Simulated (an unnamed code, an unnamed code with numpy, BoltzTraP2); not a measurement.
# Carriers in LuVO4, part 3 of 3

How do electrons and holes move in LuVO4? Find the band edges, their curvature and the transport coefficients against doping.

unnamed code; DFT PBEsol, scalar-relativistic, plane waves, PAW.

So far, gap on the ground-state mesh (eV): step 2 (a first look on a coarse mesh) 3.04; step 3 (relaxing the atoms, k-mesh 6×6×6, smearing width 0.02 eV) 2.89; step 5 (k-mesh 6×6×6, smearing width 0.01 eV, other band count) 2.89.

## 7. The same bands in BoltzTraP2

A public code on the same bands checks the own sums.

This step: DFT PBEsol, scalar-relativistic, plane waves, PAW; rigid bands, constant relaxation time (BoltzTraP2 26.3.1).

Command:

```bash
btp2 -vv -n 4 interpolate -m 5 -e -0.12 -E 0.12 boltztrap.boltztrap
btp2 -vv -n 4 integrate interpolation.bt2 200:900:200
```

Numbers of over 12 decimals in the logs are rounded to 6 here.

Log:

```text
[... loader messages cut ...]
INFO    │ successfully loaded a VASP calculation
INFO    │ Fermi energy: 0.338126
INFO    │ Number of independent second-order linear response tensors: 2
INFO    │ Nvalence (before BANDANA) = 124.0
INFO    │ BANDANA output
INFO    │ 42 0.215240 0.218718 True
INFO    │ 43 0.215240 0.220641 True
INFO    │ 44 0.218970 0.222334 True
INFO    │ 45 0.220004 0.222334 True
INFO    │ 46 0.221274 0.223617 True
INFO    │ 47 0.221801 0.225694 True
INFO    │ 48 0.222351 0.225694 True
INFO    │ 49 0.222906 0.229055 True
INFO    │ 50 0.225708 0.232210 True
INFO    │ 51 0.226053 0.234397 True
INFO    │ 52 0.228533 0.240459 True
INFO    │ 53 0.231400 0.241138 True
INFO    │ 54 0.235655 0.252918 True
INFO    │ 55 0.238469 0.253640 True
INFO    │ 56 0.246366 0.271002 True
INFO    │ 57 0.249763 0.273778 True
INFO    │ 58 0.253181 0.273778 True
INFO    │ 59 0.253947 0.279590 True
INFO    │ 60 0.266825 0.279590 True
INFO    │ 61 0.267712 0.285036 True
INFO    │ 62 0.391217 0.421590 True
INFO    │ 63 0.412017 0.421923 True
INFO    │ 64 0.417825 0.429766 True
INFO    │ 65 0.422864 0.431483 True
INFO    │ 66 0.438736 0.460857 True
INFO    │ 67 0.452560 0.481030 True
INFO    │ 74 0.570029 0.5821
```

Elapsed: 27 s, on 4 threads of Intel Xeon at 2.50GHz (Skylake/Cascade Lake), shared host; peak memory 0.98 GiB.

Resolved: 1.6 or more steps of the interpolation mesh to the thermal or Fermi wavevector, and some 400 points in the thermal shell; interpolated between the rows of .condtens and .halltens to the stated doping; y agrees with x. Transport, by row, the first 40 of 48 rows:

| T (K) | doping (cm^-3, + holes) | mu - E_VBM (eV) | S x (uV/K) | S z (uV/K) | sigma/tau x (1/(Ω m s)) | sigma/tau z (1/(Ω m s)) | kappa_e/tau x (W/(m K s)) | kappa_e/tau z (W/(m K s)) | R_H xyz, B along z (cm³/C) | resolved by the mesh |
| --- | --- | --- | --- | --- | --- | --- | --- | --- | --- | --- |
| 200 | -1.00e21 | 3.17 | -25 | -23.9 | 1.69e19 | 2.34e19 | 8.14e13 | 1.12e14 | -0.00623 | yes |
| 200 | -3.00e20 | 3.024 | -51.5 | -50.7 | 5.90e18 | 8.28e18 | 2.71e13 | 3.83e13 | -0.0206 | no |
| 200 | -1.00e20 | 2.953 | -99.7 | -99.9 | 2.05e18 | 2.93e18 | 8.98e12 | 1.26e13 | -0.063 | no |
| 200 | -3.00e19 | 2.91 | -175.6 | -177.8 | 6.33e17 | 8.94e17 | 2.54e12 | 3.52e12 | -0.209 | no |
| 200 | -1.00e19 | 2.884 | -259.4 | -265.5 | 2.15e17 | 2.98e17 | 8.33e11 | 1.11e12 | -0.622 | no |
| 200 | -1.00e18 | 2.841 | -451.8 | -461.9 | 2.19e16 | 2.96e16 | 8.28e10 | 1.06e11 | -6.15 | no |
| 200 | 1.00e18 | 0.0954 | 676.3 | 718.3 | 6.36e15 | 3.09e15 | 2.20e10 | 1.31e10 | 5.93 | yes |
| 200 | 1.00e19 | 0.0555 | 478.2 | 520.2 | 6.36e16 | 3.10e16 | 2.21e11 | 1.33e11 | 0.593 | yes |
| 200 | 3.00e19 | 0.036 | 384.1 | 425.9 | 1.91e17 | 9.38e16 | 6.67e11 | 4.01e11 | 0.197 | yes |
| 200 | 1.00e20 | 0.0133 | 282.4 | 323.5 | 6.35e17 | 3.22e17 | 2.25e12 | 1.37e12 | 0.0589 | yes |
| 200 | 3.00e20 | -0.0111 | 192.8 | 232.1 | 1.90e18 | 1.04e18 | 6.99e12 | 4.34e12 | 0.0194 | yes |
| 200 | 1.00e21 | -0.0503 | 106.1 | 135.3 | 6.15e18 | 4.20e18 | 2.53e13 | 1.70e13 | 0.00569 | yes |
| 400 | -1.00e21 | 3.166 | -48.7 | -46.7 | 1.67e19 | 2.29e19 | 1.53e14 | 2.10e14 | -0.00625 | yes |
| 400 | -3.00e20 | 3.016 | -98.5 | -97.3 | 5.74e18 | 8.05e18 | 4.87e13 | 6.79e13 | -0.0208 | yes |
| 400 | -1.00e20 | 2.937 | -168.4 | -167.4 | 2.00e18 | 2.83e18 | 1.58e13 | 2.21e13 | -0.0626 | yes |
| 400 | -3.00e19 | 2.88 | -260.5 | -260.7 | 6.12e17 | 8.64e17 | 4.65e12 | 6.42e12 | -0.209 | yes |
| 400 | -1.00e19 | 2.837 | -351.3 | -352.3 | 2.05e17 | 2.89e17 | 1.54e12 | 2.11e12 | -0.626 | yes |
| 400 | -1.00e18 | 2.756 | -547.9 | -549.3 | 2.06e16 | 2.90e16 | 1.53e11 | 2.09e11 | -6.25 | yes |
| 400 | 1.00e18 | 0.2253 | 768.9 | 800.6 | 5.91e15 | 3.92e15 | 4.61e10 | 3.12e10 | 5.8 | yes |
| 400 | 1.00e19 | 0.1458 | 570.8 | 602.5 | 5.91e16 | 3.93e16 | 4.65e11 | 3.16e11 | 0.58 | yes |
| 400 | 3.00e19 | 0.1075 | 476.4 | 507.9 | 1.77e17 | 1.18e17 | 1.40e12 | 9.52e11 | 0.193 | yes |
| 400 | 1.00e20 | 0.0647 | 373.7 | 404.4 | 5.89e17 | 3.97e17 | 4.69e12 | 3.20e12 | 0.0579 | yes |
| 400 | 3.00e20 | 0.0233 | 282.2 | 310.5 | 1.75e18 | 1.21e18 | 1.43e13 | 9.87e12 | 0.0192 | yes |
| 400 | 1.00e21 | -0.0302 | 189.8 | 210.5 | 5.65e18 | 4.24e18 | 4.91e13 | 3.55e13 | 0.00573 | yes |
| 600 | -1.00e21 | 3.156 | -70.8 | -70.5 | 1.61e19 | 2.22e19 | 2.04e14 | 2.94e14 | -0.00634 | yes |
| 600 | -3.00e20 | 3.001 | -136.5 | -135 | 5.54e18 | 7.75e18 | 6.56e13 | 9.19e13 | -0.0209 | yes |
| 600 | -1.00e20 | 2.912 | -215.6 | -214.2 | 1.93e18 | 2.71e18 | 2.17e13 | 3.02e13 | -0.0628 | yes |
| 600 | -3.00e19 | 2.837 | -312.9 | -311.9 | 5.87e17 | 8.27e17 | 6.44e12 | 8.95e12 | -0.209 | yes |
| 600 | -1.00e19 | 2.776 | -405.5 | -404.8 | 1.97e17 | 2.77e17 | 2.14e12 | 2.97e12 | -0.628 | yes |
| 600 | -1.00e18 | 2.655 | -603 | -602.4 | 1.97e16 | 2.77e16 | 2.14e11 | 2.95e11 | -6.28 | yes |
| 600 | 1.00e18 | 0.3721 | 835.3 | 856.7 | 5.48e15 | 4.13e15 | 6.54e10 | 4.88e10 | 5.74 | yes |
| 600 | 1.00e19 | 0.253 | 637.2 | 658.6 | 5.48e16 | 4.13e16 | 6.60e11 | 4.93e11 | 0.574 | yes |
| 600 | 3.00e19 | 0.1959 | 542.7 | 564 | 1.64e17 | 1.24e17 | 1.98e12 | 1.48e12 | 0.191 | yes |
| 600 | 1.00e20 | 0.1327 | 439.7 | 460.6 | 5.47e17 | 4.14e17 | 6.61e12 | 4.96e12 | 0.0573 | yes |
| 600 | 3.00e20 | 0.0734 | 347.2 | 366.8 | 1.63e18 | 1.25e18 | 1.98e13 | 1.50e13 | 0.0191 | yes |
| 600 | 1.00e21 | 0.0026 | 250.8 | 266.6 | 5.32e18 | 4.21e18 | 6.56e13 | 5.11e13 | 0.00569 | yes |
| 800 | -1.00e21 | 3.139 | -91.2 | -94.8 | 1.51e19 | 2.10e19 | 2.31e14 | 3.57e14 | -0.0066 | yes |
| 800 | -3.00e20 | 2.98 | -167.1 | -167 | 5.26e18 | 7.34e18 | 7.67e13 | 1.12e14 | -0.0213 | yes |
| 800 | -1.00e20 | 2.877 | -251.1 | -250.6 | 1.83e18 | 2.56e18 | 2.58e13 | 3.73e13 | -0.0637 | yes |
| 800 | -3.00e19 | 2.784 | -350.7 | -350.2 | 5.57e17 | 7.82e17 | 7.75e12 | 1.11e13 | -0.212 | yes |

Where its mesh resolves the carriers it lies within 1 µV/K of the own sums, in the mean over directions.

## 8. Transport again, with the gap or the interpolation changed, star functions 670, stars per point 5

A gap that is too small overstates the minority carriers when hot, so the conduction bands are shifted up rigidly.

This step: DFT PBEsol, scalar-relativistic, plane waves, PAW (unnamed code with numpy post-processing).

Numbers from this step:

```yaml
gap_used: 3.95 eV
```

Mean of the diagonal. Table of Seebeck coefficient by n-type doping:

| n-type doping (cm^-3) | 300 K (μV/K) | 600 K (μV/K) | 900 K (μV/K) |
| --- | --- | --- | --- |
| 1.0e17 | -709 | -801 | -856 |
| 1.0e18 | -511 | -603 | -658 |
| 3.0e18 | -416 | -508 | -564 |
| 1.0e19 | -315 | -405 | -460 |
| 3.0e19 | -225 | -312 | -366 |
| 1.0e20 | -137 | -215 | -266 |
| 3.0e20 | -76 | -136 | -181 |
| 1.0e21 | -36.4 | -70.8 | -103 |

Mean of the diagonal. Table of Seebeck coefficient by p-type doping:

| p-type doping (cm^-3) | 300 K (μV/K) | 600 K (μV/K) | 900 K (μV/K) |
| --- | --- | --- | --- |
| 1.0e17 | 938 | 1041 | 1098 |
| 1.0e18 | 740 | 843 | 899 |
| 3.0e18 | 645 | 748 | 805 |
| 1.0e19 | 542 | 644 | 701 |
| 3.0e19 | 447 | 550 | 606 |
| 1.0e20 | 344 | 447 | 503 |
| 3.0e20 | 252 | 354 | 409 |
| 1.0e21 | 158 | 256 | 308 |

Settings: bands on 10×10×10 points, 670 star functions (5 a point), sums on 63×63×60; conduction bands shifted by 1.06 eV, to a gap of 3.95 eV (a typed value near the measured gaps).

For p-type 1e18 cm⁻³ at 900 K the Seebeck coefficient goes from 899 to 899 µV/K.

## 9. Transport again, with the gap or the interpolation changed, star functions 154, stars per point 1

Another number of star functions tests whether the interpolation has settled.

This step gave:

| Property | Result |
| --- | --- |
| hole density-of-states mass at 300 K | 6.79 m_e, all valleys |
| electron density-of-states mass at 300 K | 1.16 m_e, all valleys; rough where light |
| gap used | 2.889 eV |

Settings: bands on 10×10×10 points, 154 star functions (1 a point), sums on 40×40×40; no shift of the gap.

For p-type 1e18 cm⁻³ at 900 K the Seebeck coefficient goes from 899 to 900 µV/K.

## 10. What came out

| Property | Result |
| --- | --- |
| gap | 2.889 eV, direct |
| valence-band maximum | Γ |
| conduction-band minimum | Γ |
| electron masses (mₑ) | 0.876, 1.27, 1.27 |
| hole masses along [100], from the top branch down (mₑ) | 3.71 |
| hole masses along [001], from the top branch down (mₑ) |  |
| Seebeck coefficient at 300 K, n-type 1e19 cm⁻³ (x, y, z) | -314, -314, -315 µV/K |
| Seebeck coefficient at 300 K, p-type 1e19 cm⁻³ (x, y, z) | 529, 529, 567 µV/K |

LuVO4 has a direct gap of 2.89 eV at this level, from Γ to Γ, with conductivity masses of 1.1 mₑ (from the curvature) for electrons and 5.3 mₑ (thermal average) for holes. At 1e20 cm⁻³ and 300 K the power factor over τ is larger for holes, by a factor of 1.4; equal relaxation times are assumed, which favours heavy bands. BoltzTraP2 and the finer own interpolation differ by 0 µV/K in the median over 12 shared points, 0 at most. Between 1e17 and 1e18 cm⁻³ the Seebeck coefficient of holes falls by 198 µV/K, the (k/e) ln 10 = 198 µV/K a decade of a non-degenerate gas. Holes this heavy tend to trap themselves as small polarons, for which band transport fails. Semilocal functionals usually give gaps that are too small, and light masses that are too light along with them. Spin–orbit coupling is left out, which can shift and split bands of the heavier elements. The run has no spin, although the cell holds d or f elements that can carry moments. The cell is held at the given size, where this functional leaves a pressure of -2.1 GPa; gaps, masses and elastic constants belong to that cell. Heavy hole masses rest on level differences of a few meV, which the changing plane-wave count disturbs at this cutoff; they can be off by a quarter.

[Launcher and loader lines and one remark on files are left out of these logs.]

[Logs are printed without paths, hosts, clocks, repeated set-up lines and the standing remarks that a program may print on its own settings, such as how far it seeks lower states.]

[Hosts, paths, dates, database ids (printed as entryN), source tags and the programs' standing remarks are cut or masked in the printed files.]
